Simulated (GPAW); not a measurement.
An input for GPAW 26.7.0 (LiBr (Fm-3m)):

```python
import json
import numpy as np
from gpaw.mpi import world
from gpaw import GPAW

calc = GPAW('gs.gpw').fixed_density(kpts={'size': (6, 6, 6), 'gamma': True},
    parallel={'domain': 1, 'band': 1},
    txt='nscf.txt')
calc.diagonalize_full_hamiltonian(nbands=228)
calc.write('full.gpw', mode='all')
res = {}
kpts = calc.get_ibz_k_points()
res['kpts'] = kpts
res['eigenvalues'] = [calc.get_eigenvalues(kpt=k) for k in range(len(kpts))]
res['n_electrons'] = calc.get_number_of_electrons()

if world.rank == 0:
    with open('result.json', 'w') as f:
        json.dump(res, f, default=lambda x: x.tolist())
```

```sh
mpirun -n 4 gpaw python run.py
```

The stored states that it reads are on a 6×6×6 mesh. The structure is cubic, space group Fm-3m (No. 225). The conventional cell has a = 5.501 Å, b = 5.501 Å, c = 5.501 Å, α = 90.00°, β = 90.00°, γ = 90.00°. Nearest to Li lie 6 Br at 2.75 Å. Nearest to Br lie 6 Li at 2.75 Å. Farther neighbours and most contacts between anions are not listed.

How long will it take on 4 MPI ranks of Arm Neoverse N1, shared host, and how much memory?

It took 25 s; on shared hardware allow 13 s to 51 s. Peak host memory was 1.5 GiB.

[Paths, hosts, dates, memory and timing lines, banners, echoed tables and standing remarks are left out of the program output.]

[Logs are printed without paths, hosts, clocks, repeated set-up lines and the standing remarks that a program may print on its own settings, such as how far it seeks lower states.]

[Runs of the session that timed out or met a known fault of the program may be left out.]

[Hosts, paths, dates, database ids (printed as entryN), source tags and the programs' standing remarks are cut or masked in the printed files.]
